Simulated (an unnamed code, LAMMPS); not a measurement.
# A ladder of settings on amorphous Hg30S21Se9 (60 atoms)

Aim: see how far forces, energy and pressure of amorphous Hg30S21Se9 (60 atoms) move when the settings change, and what each change costs. A setting counts as converged where the r.m.s. difference of forces stays under 1 % of the r.m.s. force.

Method: Kohn-Sham DFT, PBE, PAW (set soft_2, large core), plane waves, in the unnamed code.

### Step 1. Starting point

The cell holds 60 atoms: 30 Hg, 21 S and 9 Se. Its edges and angles: a = 11.895 Å, b = 11.895 Å, c = 11.895 Å, α = 90.0°, β = 90.0°, γ = 90.0°. 60 atoms (30 Hg, 21 S, 9 Se) placed at random at 7.3 g/cm³, melted at 2500 K for 10 ps at fixed volume with the Stillinger-Weber II-VI potential (Zhou et al., Phys. Rev. B 88, 085309 (2013)). Quenched from 2500 K to 300 K at 3 K/ps and fixed volume, held 5 ps, then minimised at fixed cell.

What the set-up can't give: The quench rate of 3 K/ps is many orders above laboratory rates, so the cell is likely richer in defects and strain than a real sample. The network of bonds at the start is that of the classical potential that made the cell, and needn't be the one that DFT or experiment would give. Only the Γ point is sampled in the main run, in a cell whose shortest periodic width is 12 Å. Spin–orbit coupling is left out, which matters for the levels of the heavy elements.

### Step 2. The classical run that made the cell

A classical potential supplies the starting structure, since it reaches far longer times than DFT.

This step: classical MD, Stillinger-Weber II-VI potential (Zhou et al., Phys. Rev. B 88, 085309 (2013)) (LAMMPS 22 Jul 2025 - Update 4).

File in.lmp:

```
# melt-quench of Hg30S21Se9
units metal
atom_style atomic
boundary p p p
region box block 0 11.8949 0 11.8949 0 11.8949
create_box 3 box
mass 1 200.5920   # Hg
mass 2 32.0600   # S
mass 3 78.9710   # Se
create_atoms 1 random 30 323401 NULL overlap 2.19 maxtry 2000
create_atoms 2 random 21 323408 NULL overlap 2.19 maxtry 2000
create_atoms 3 random 9 323415 NULL overlap 2.19 maxtry 2000
pair_style sw
pair_coeff * * CdTeZnSeHgS0.sw Hg S Se
neigh_modify delay 0 every 1 check yes
thermo_style custom step time temp pe press density
thermo_modify norm yes
timestep 0.001
thermo 100
min_style cg
minimize 1e-4 1e-4 200 2000
reset_timestep 0
velocity all create 2500 323402 mom yes dist gaussian
fix lim all nve/limit 0.05
fix lan all langevin 2500 2500 0.1 323403 zero yes
thermo 500
run 1000 post no
unfix lim
unfix lan
thermo 1666
fix md all nvt temp 2500 2500 0.1
run 10000 post no
unfix md
thermo 73333
fix md all nvt temp 2500 300 0.1
run 733333 post no
unfix md
thermo 2500
fix md all nvt temp 300 300 0.1
run 5000 post no
unfix md
thermo 100
min_style cg
minimize 0 1e-3 2000 20000
write_dump all custom glass.dump id type xs ys zs modify sort id
```

Run with:

```bash
$ lmp -in in.lmp -log none -nocite
```

Numbers of over 12 decimals in the logs are rounded to 6 here.

Log:

```text
LAMMPS (22 Jul 2025 - Update 4)
Created orthogonal box = (0 0 0) to (11.8949 11.8949 11.8949)
Created 30 atoms
Created 21 atoms
Created 9 atoms
   Step          Time           Temp          PotEng         Press         Density
         0   0              0             -0.066697381    275002.4       7.3030053
        85   0.085          0             -1.5577504     -7706.2654      7.3030053
Minimization stats:
  Stopping criterion = energy tolerance
  Energy initial, next-to-last, final =
    -0.066697380772747  -1.55763314052916  -1.55775044199162
  Force two-norm initial, final = 59.023999 0.30854064
  Iterations, force evaluations = 85 135
   Step          Time           Temp          PotEng         Press         Density
         0   0              2500          -1.5577504      4393.9573      7.3030053
       500   0.5            2479.461      -1.2338964      24359.966      7.3030053
      1000   1              2609.7186     -1.2397679      18894.035      7.3030053
   Step          Time           Temp          PotEng         Press         Density
      1000   1              2609.7186     -1.2397679      18894.035      7.3030053
      1666   1.666          2814.8792     -1.261122       26282.086      7.3030053
      3332   3.332          2270.4059     -1.3090845      7945.1521      7.3030053
      4998   4.998          2959.4336     -1.2703375      25313.737      7.3030053
      6664   6.664          2529.0438     -1.3228287      24121.05       7.3030053
      8330   8.33           2337.3841     -1.2582903      7253.4095      7.3030053
      9996   9.996          3043.6816     -1.2402295      40793.871      7.3030053
[... 1 line left out ...]
   Step          Time           Temp          PotEng         Press         Density
[... 12 lines left out ...]
   Step          Time           Temp          PotEng         Press         Density
[... 2 lines left out ...]
    747500   747.5          306.75076     -1.6803801      4718.0977      7.3030053
    749333   749.333        344.56418     -1.6798716      4834.8189      7.3030053
   Step          Time           Temp          PotEng         Press         Density
    749333   749.333        344.56418     -1.6798716      4834.8188      7.3030053
    749381   749.381        344.56418     -1.7168023      2398.4014      7.3030053
Minimization stats:
  Stopping criterion = force tolerance
  Energy initial, next-to-last, final =
     -1.67987156931593   -1.7168023073923  -1.71680230894358
  Force two-norm initial, final = 6.6677069 0.00099483049
  Iterations, force evaluations = 48 96
```

### Step 3. Plane-wave single point

The first run fixes the reference, at a cutoff of 420 eV.

File input.yaml:

```yaml
crystal:
  lattice:
    - [11.8949, 0.0, 0.0]
    - [0.0, 11.8949, 0.0]
    - [0.0, 0.0, 11.8949]
  atoms:
    - { symbol: Hg, position: [0.57487, 0.70301, 0.55582] }
    - { symbol: Hg, position: [0.74074, 0.44256, 0.42408] }
    - { symbol: Hg, position: [0.07557, 0.43817, 0.54562] }
    - { symbol: Hg, position: [0.92845, 0.72315, 0.39652] }
    - { symbol: Hg, position: [0.98642, 0.69718, 0.90521] }
    - { symbol: Hg, position: [0.34552, 0.26286, 0.76655] }
    - { symbol: Hg, position: [0.29271, 0.61095, 0.77381] }
    - { symbol: Hg, position: [0.12171, 0.36828, 0.96942] }
    - { symbol: Hg, position: [0.77844, 0.94983, 0.33049] }
    - { symbol: Hg, position: [0.6599, 0.2114, 0.90788] }
    - { symbol: Hg, position: [0.76868, 0.83723, 0.67136] }
    - { symbol: Hg, position: [0.21579, 0.58918, 0.19253] }
    - { symbol: Hg, position: [0.66553, 0.35005, 0.66235] }
    - { symbol: Hg, position: [0.40316, 0.46919, 0.48214] }
    - { symbol: Hg, position: [0.3581, 0.07686, 0.04434] }
    - { symbol: Hg, position: [0.99561, 0.29539, 0.75175] }
    - { symbol: Hg, position: [0.84022, 0.90881, 0.97662] }
    - { symbol: Hg, position: [0.25588, 0.77754, 0.50193] }
    - { symbol: Hg, position: [0.96134, 0.24799, 0.23568] }
    - { symbol: Hg, position: [0.18737, 0.09776, 0.54325] }
    - { symbol: Hg, position: [0.11434, 0.92439, 0.18905] }
    - { symbol: Hg, position: [0.47237, 0.48332, 0.01444] }
    - { symbol: Hg, position: [0.24787, 0.21007, 0.28464] }
    - { symbol: Hg, position: [0.89624, 0.13054, 0.5035] }
    - { symbol: Hg, position: [0.69383, 0.16498, 0.15856] }
    - { symbol: Hg, position: [0.52979, 0.76504, 0.92853] }
    - { symbol: Hg, position: [0.51299, 0.9527, 0.74145] }
    - { symbol: Hg, position: [0.80657, 0.50664, 0.06636] }
    - { symbol: Hg, position: [0.57185, 0.72088, 0.2237] }
    - { symbol: Hg, position: [0.0979, 0.01649, 0.90511] }
    - { symbol: S, position: [0.44732, 0.88071, 0.53557] }
    - { symbol: S, position: [0.12625, 0.89986, 0.61729] }
    - { symbol: S, position: [0.07097, 0.25219, 0.42934] }
    - { symbol: S, position: [0.90079, 0.90369, 0.52087] }
    - { symbol: S, position: [0.48087, 0.12829, 0.21318] }
    - { symbol: S, position: [0.26429, 0.88186, 0.03781] }
    - { symbol: S, position: [0.50836, 0.3817, 0.20071] }
    - { symbol: S, position: [0.76915, 0.36368, 0.22382] }
    - { symbol: S, position: [0.15881, 0.15679, 0.74853] }
    - { symbol: S, position: [0.56667, 0.91503, 0.31829] }
    - { symbol: S, position: [0.39988, 0.6792, 0.09797] }
    - { symbol: S, position: [0.28534, 0.42083, 0.31054] }
    - { symbol: S, position: [0.38947, 0.11373, 0.45378] }
    - { symbol: S, position: [0.46569, 0.29916, 0.59371] }
    - { symbol: S, position: [0.72882, 0.99839, 0.81049] }
    - { symbol: S, position: [0.30694, 0.43094, 0.88877] }
    - { symbol: S, position: [0.24392, 0.57383, 0.57172] }
    - { symbol: S, position: [0.81482, 0.19709, 0.69046] }
    - { symbol: S, position: [0.1672, 0.78305, 0.83143] }
    - { symbol: S, position: [0.46643, 0.12447, 0.8677] }
    - { symbol: S, position: [0.57164, 0.56641, 0.38105] }
    - { symbol: Se, position: [0.51916, 0.62562, 0.75795] }
    - { symbol: Se, position: [0.81309, 0.63999, 0.77149] }
    - { symbol: Se, position: [0.90397, 0.02778, 0.15913] }
    - { symbol: Se, position: [0.13352, 0.74903, 0.31968] }
    - { symbol: Se, position: [0.66567, 0.4463, 0.88924] }
    - { symbol: Se, position: [0.72244, 0.72025, 0.03904] }
    - { symbol: Se, position: [0.03203, 0.54468, 0.06097] }
    - { symbol: Se, position: [0.14045, 0.17496, 0.07834] }
    - { symbol: Se, position: [0.89197, 0.5577, 0.53816] }
kpoints:
  mp_grid: { grid: [1, 1, 1] }
hamiltonian:
  xc: pbe
  pseudopotentials: { kind: paw, core: large }
scf:
  occupations: { method: fermi_dirac, width: 0.05 }
output:
  forces: true
  stress: true
  populations: true
  dos:
    method: { smearing: { sigma: 0.15 } }
    de: 0.1
    projected: { site_lists: { Hg: [Hg], S: [S], Se: [Se] } }
  eigenvalues: true
  write_density: true
  write_potential: true
  volumetric_format: npy
  elf: true
```

Run with:

```bash
$ dft run input.yaml --threads 4 --pin off --max-ram 8192MiB --backend cpu --events-out ev --progress --plain --runs-dir out
```

Log:

```text
Engine: dft, x86_64-unknown-linux-gnu
Pseudopotentials: kind: paw
Pseudopotential: Hg, paw, valence charge 12, recommended cutoff 420 eV (normal), Hg.paw#standard-large-core
Pseudopotential: S, paw, valence charge 6, recommended cutoff 420 eV (normal), S.paw
Pseudopotential: Se, paw, valence charge 6, recommended cutoff 420 eV (normal), Se.paw#standard-large-core
Functional definition: PBE
  parameter kappa = 0.804
  parameter beta = 0.066725
  exchange = pbe_x(kappa = kappa, mu = beta*pi^2/3)
  correlation = pbe_c(beta = beta)
Crystal: 60 atoms, lattice volume = 1682.993 Å³
Basis set: ecut = 420 eV, 32987 PW (Γ), exchange–correlation on 160×160×160 points (8 copies of the dense FFT grid, shifted against one another)
Bands: 330, of which v1, the nominal top of the filled ones, is band 270 counted from 1 (269 counted from 0)
Symmetry: 1 space group operations
Space group: P1 (ITA 1), of the structure as read, at distance tolerance 1.2e-4 Å
k-points: 1
Non-local potential: Hg, projectors of the file, l = 0: 2, l = 1: 2, l = 2: 2, l = 3: 1
Non-local potential: S, projectors of the file, l = 0: 2, l = 1: 2, l = 2: 2
Non-local potential: Se, projectors of the file, l = 0: 2, l = 1: 2, l = 2: 2
PAW form: soft (Blöchl's): semilocal exchange-correlation on the pseudo side does not see the compensation charge
PAW one-centre angular grid: Hg, 590 points (default); XC on 64 Gauss nodes
PAW one-centre angular grid: S, 110 points (default); XC on 64 Gauss nodes
PAW one-centre angular grid: Se, 110 points (default); XC on 64 Gauss nodes
Initial density: superposition of atomic densities (chi_scale 0.1, normalization cell, long waves kept (reshape's long-wave potential 0.32 eV rms))
Initial wavefunctions: pseudopotential atomic-orbital guess
Functional: x = pbe(κ = 0.804, μ = 0.219515), c = pbe(β = 0.066725)
SCF iter   1: F=—  HF=-372404.933294 eV  |F-HF|=—  |Δ(HF+E_count)|=         —  Δρ=2.11e-2  dr2=1.72e1  ethr=3.10e-3  ⟨swp⟩=9.0  Hψ=1611  notcnv=0  defer=20
preconditioner: auto → LDOS  [insulator: Δε(μ)=0.149 eV  Ē_g=8.788 eV  σ=0.050 eV  W_gap=0.63  n_scr=340 (ndim 8)  ℏωp=21.0 eV  f_vac=0.071  D(μ)=16.08/eV (n_scr^D=80)  ε∞_Penn≈6.7  β→1.0]
SCF iter   2: F=—  HF=-372403.847686 eV  |F-HF|=—  |Δ(HF+E_count)|=    1.09e0  Δρ=1.24e-2  dr2=1.06e1  ethr=3.10e-3  ⟨swp⟩=4.0  Hψ=678  notcnv=0  defer=40
SCF iter   3: F=—  HF=-372402.443097 eV  |F-HF|=—  |Δ(HF+E_count)|=    1.40e0  Δρ=3.59e-3  dr2=7.97e-1  ethr=1.97e-3  ⟨swp⟩=2.0  Hψ=568  notcnv=0  defer=40
SCF iter   4: F=—  HF=-372402.312750 eV  |F-HF|=—  |Δ(HF+E_count)|=   1.30e-1  Δρ=1.13e-3  dr2=5.68e-2  ethr=1.48e-4  ⟨swp⟩=3.0  Hψ=614  notcnv=0  defer=39
SCF iter   5: F=—  HF=-372402.314198 eV  |F-HF|=—  |Δ(HF+E_count)|=   1.45e-3  Δρ=6.17e-4  dr2=1.51e-2  ethr=1.05e-5  ⟨swp⟩=2.0  Hψ=554  notcnv=0  defer=39
SCF iter   6: F=—  HF=-372402.313345 eV  |F-HF|=—  |Δ(HF+E_count)|=   8.54e-4  Δρ=4.21e-4  dr2=7.48e-3  ethr=2.80e-6  ⟨swp⟩=3.0  Hψ=740  notcnv=0  defer=39
SCF iter   7: F=—  HF=-372402.312527 eV  |F-HF|=—  |Δ(HF+E_count)|=   8.17e-4  Δρ=2.45e-4  dr2=2.77e-3  ethr=1.38e-6  ⟨swp⟩=2.0  Hψ=542  notcnv=0  defer=39
SCF iter   8: F=—  HF=-372402.312269 eV  |F-HF|=—  |Δ(HF+E_count)|=   2.58e-4  Δρ=1.26e-4  dr2=6.88e-4  ethr=5.13e-7  ⟨swp⟩=3.0  Hψ=636  notcnv=0  defer=39
SCF iter   9: F=—  HF=-372402.312212 eV  |F-HF|=—  |Δ(HF+E_count)|=   5.72e-5  Δρ=5.84e-5  dr2=1.46e-4  ethr=1.27e-7  ⟨swp⟩=2.0  Hψ=505  notcnv=0  defer=39
SCF iter  10: F=—  HF=-372402.312195 eV  |F-HF|=—  |Δ(HF+E_count)|=   1.70e-5  Δρ=2.57e-5  dr2=3.03e-5  ethr=2.70e-8  ⟨swp⟩=2.0  Hψ=533  notcnv=0  defer=39
SCF iter  11: F=—  HF=-372402.312258 eV  |F-HF|=—  |Δ(HF+E_count)|=   6.30e-5  Δρ=1.17e-5  dr2=5.29e-6  ethr=5.62e-9  ⟨swp⟩=3.0  Hψ=669  notcnv=0  defer=39
SCF iter  12: F=—  HF=-372402.312258 eV  |F-HF|=—  |Δ(HF+E_count)|=   4.13e-7  Δρ=5.34e-6  dr2=1.09e-6  ethr=9.80e-10  ⟨swp⟩=2.0  Hψ=492  notcnv=0  defer=39
SCF iter  13: F=—  HF=-372402.312258 eV  |F-HF|=—  |Δ(HF+E_count)|=   4.88e-8  Δρ=2.16e-6  dr2=1.92e-7  ethr=2.03e-10  ⟨swp⟩=2.0  Hψ=503  notcnv=0  defer=39
SCF iter  14: F=-372402.312258 eV  HF=-372402.312258 eV  |F-HF|=4.34e-8  |Δ(HF+E_count)|=   6.40e-9  Δρ=1.11e-6  dr2=5.87e-8  ethr=1.85e-11  ⟨swp⟩=21.0  Hψ=3212  notcnv=0
SCF 1 converged in 14 iterations: F = -372402.312258 eV  dr2 = 5.87e-8
  greatest PAW one-centre occupation: 0.942 electrons in one spin orbital (limit 2), on the Hg atom at site 26 (counted from 0), in its partial waves of l = 2
SCF converged after 14 iterations
Free energy (F): -372402.312258 eV
Harris-Foulkes:  -372402.312258 eV  (|F-HF|=4.34e-8)
Internal energy: -372402.069373 eV  (E = F + TS)
E sigma→0 (E₀):  -372402.190815 eV
Entropy (-TS):   -0.242885 eV (-4.048 meV/atom)
Fermi energy:    6.122539 eV
--- Per-component energies (eV) ---
  E_band       = 38.874070
  E_kinetic    = 13648.575516
  E_local      = -32212.432402  (includes V_loc(G=0)·N_el)
  E_nonlocal   = 7968.973077
  E_hartree    = 11297.109339
  E_xc         = -12533.933650
  E_vxc        = -6833.283095  (∫ρ·V_xc dr)
  E_paw        = -327764.235438  (= ΣΔE_a)
  E_vpaw       = -5127.169699  (= ΣTr[D̂ρ^β])
  E_aug_tail   = -0.009009  (compensation charges beyond the density's cutoff)
  E_ewald      = -32806.116806
  E_smearing   = -0.242885  (= −TS)
  E_closure    = 0.000000  (closes the sum)
  Σ components = -372402.312258   (vs F -372402.312258, Δ=0.00e0)
--- Forces (eV/Å), atoms counted from 1 ---
  atom   1  Hg    -0.40829188    -0.06187221    -0.40856210
  atom   2  Hg     0.21572903    -0.13413048    -0.01875889
  atom   3  Hg     0.25664454    -0.03823636    -0.05291490
  atom   4  Hg     0.12763365    -0.29381107     0.27774413
  atom   5  Hg     0.10174929    -0.00060727    -0.94329413
  atom   6  Hg    -0.08485416     0.31291414    -0.28932570
  atom   7  Hg    -0.37985504     0.47004684     0.30708150
  atom   8  Hg    -0.12344198    -0.23671337    -0.05436412
  atom   9  Hg    -0.61747244    -0.21517203    -0.00675731
  atom  10  Hg     0.26285697     0.44471799     0.34614620
  atom  11  Hg     0.32918418    -0.32055864     0.43661498
  atom  12  Hg     0.43163853    -0.38721226    -0.06063665
  atom  13  Hg    -0.17654522     0.15196485    -0.14552261
  atom  14  Hg     0.19561346    -0.28538834    -0.01981694
[...]
atom  59  Se    -0.06975144     0.41175257     0.31528825
  atom  60  Se    -0.39903549     0.12338087     0.20269388
  max |Σ_I F_I| component: 1.76e-5 eV/Å
--- Stress (GPa, compression-positive) ---
        0.456520      -0.209764      -0.292708
       -0.209764       0.763900       0.303127
       -0.292708       0.303127       1.344144
  P = ⅓ Tr σ = 0.8549 GPa (8.549 kbar)
--- Band table (eV) ---
  k-point 0: bands = ["-7.4619", "-7.3098", "-7.2590", "-7.1666", [... 314 levels ...], "10.6404", "10.7072", "10.7871", "10.8931", "10.9262", "11.0439", "11.0987", "11.1191", "11.1842", "11.2391", "11.3311", "11.3659"]
--- Löwdin populations: 60 sites ---
  site symbol       q [e]
     0     Hg     11.1009
     1     Hg     11.0633
     2     Hg     11.0538
[...]
59     Se      6.6690
  spilling = 0.010800 (of n_electrons = 540.000000)
```

Elapsed: 9.9 s, on 4 threads of AMD EPYC 9R45, shared host; peak memory 1.9 GiB.

The program notes that potentials were chosen by core size.

Numbers from this run:

```yaml
free_energy: -372402.3123 eV
free_energy_per_atom: -6206.7052 eV/atom
scf_cycles: 14
pressure: 0.8549 GPa
r_m_s_force_component: 0.3541 eV/Å
longest_force: 1.424 eV/Å
fermi_energy: 6.123 eV
levels_partly_filled_by_over_2_per_cent: 6
spilling_of_the_projection: 0.0108
```

The r.m.s. force component of 0.35 eV/Å and the pressure of 0.85 GPa set the scale for the differences below.

### Step 4. Small-core PAW

Another set of potentials is tried, to see how much of the result hangs on them. The valence count goes from 540 to 870 electrons, so the frozen core changes too.

This step: Kohn-Sham DFT, PBE, PAW (set soft_2), plane waves (unnamed code).

input.yaml, as its differences from that of step 3:

```diff
@@ -11,3 +11,3 @@
   xc: pbe
-  pseudopotentials: { kind: paw, core: large }
+  pseudopotentials: { kind: paw }
 scf:
@@ -23,5 +23 @@
   eigenvalues: true
-  write_density: true
-  write_potential: true
-  volumetric_format: npy
-  elf: true
```

Log:

```text
[...]
Crystal: 60 atoms, lattice volume = 1682.993 Å³
Basis set: ecut = 420 eV, 32987 PW (Γ), exchange–correlation on 160×160×160 points (8 copies of the dense FFT grid, shifted against one another)
Bands: 522, of which v1, the nominal top of the filled ones, is band 435 counted from 1 (434 counted from 0)
Symmetry: 1 space group operations
[...]
k-points: 1
[...]
SCF iter   1: F=—  HF=-482558.765643 eV  |F-HF|=—  |Δ(HF+E_count)|=         —  Δρ=5.10e-3  dr2=1.36e0  ethr=1.77e-3  ⟨swp⟩=5.0  Hψ=1705  notcnv=0  defer=51
[...]
SCF iter  12: F=—  HF=-482558.668632 eV  |F-HF|=—  |Δ(HF+E_count)|=   5.73e-8  Δρ=1.68e-6  dr2=1.22e-7  ethr=5.96e-11  ⟨swp⟩=2.0  Hψ=546  notcnv=0  defer=66
SCF iter  13: F=-482558.668632 eV  HF=-482558.668632 eV  |F-HF|=3.04e-8  |Δ(HF+E_count)|=   1.09e-8  Δρ=9.77e-7  dr2=3.80e-8  ethr=1.15e-11  ⟨swp⟩=11.0  Hψ=2089  notcnv=0
SCF 1 converged in 13 iterations: F = -482558.668632 eV  dr2 = 3.80e-8
[...]
SCF converged after 13 iterations
Free energy (F): -482558.668632 eV
[...]
Internal energy: -482558.425760 eV  (E = F + TS)
E sigma→0 (E₀):  -482558.547196 eV
Entropy (-TS):   -0.242872 eV (-4.048 meV/atom)
Fermi energy:    7.781163 eV
[...]
Σ components = -482558.668632   (vs F -482558.668632, Δ=0.00e0)
--- Forces (eV/Å), atoms counted from 1 ---
  atom   1  Hg    -0.40771731    -0.06203191    -0.40769839
  atom   2  Hg     0.21780446    -0.13427645    -0.01753570
  atom   3  Hg     0.25387259    -0.03665607    -0.05304690
  atom   4  Hg     0.12812841    -0.29658861     0.27738495
[...]
atom  60  Se    -0.39834944     0.12234509     0.20162096
  max |Σ_I F_I| component: 4.91e-5 eV/Å
--- Stress (GPa, compression-positive) ---
        0.471313      -0.209601      -0.292478
       -0.209601       0.777571       0.303787
       -0.292478       0.303787       1.357506
  P = ⅓ Tr σ = 0.8688 GPa (8.688 kbar)
--- Band table (eV) ---
[...]
--- Löwdin populations: 60 sites ---
  site symbol       q [e]
     0     Hg     19.1140
     1     Hg     19.0767
     2     Hg     19.0684
[...]
59     Se     16.6229
  spilling = 0.007317 (of n_electrons = 870.000000)
```

The job ended after 12 s (4 threads; peak memory 2.6 GiB).

Forces differ from the reference by 0.85 meV/Å r.m.s., 0.24 % of their size.

[end of part 1 of 4]

[Logs are printed without paths, hosts, clocks, repeated set-up lines and the standing remarks that a program may print on its own settings, such as how far it seeks lower states.]

[Hosts, paths, dates, database ids (printed as entryN), source tags and the programs' standing remarks are cut or masked in the printed files.]
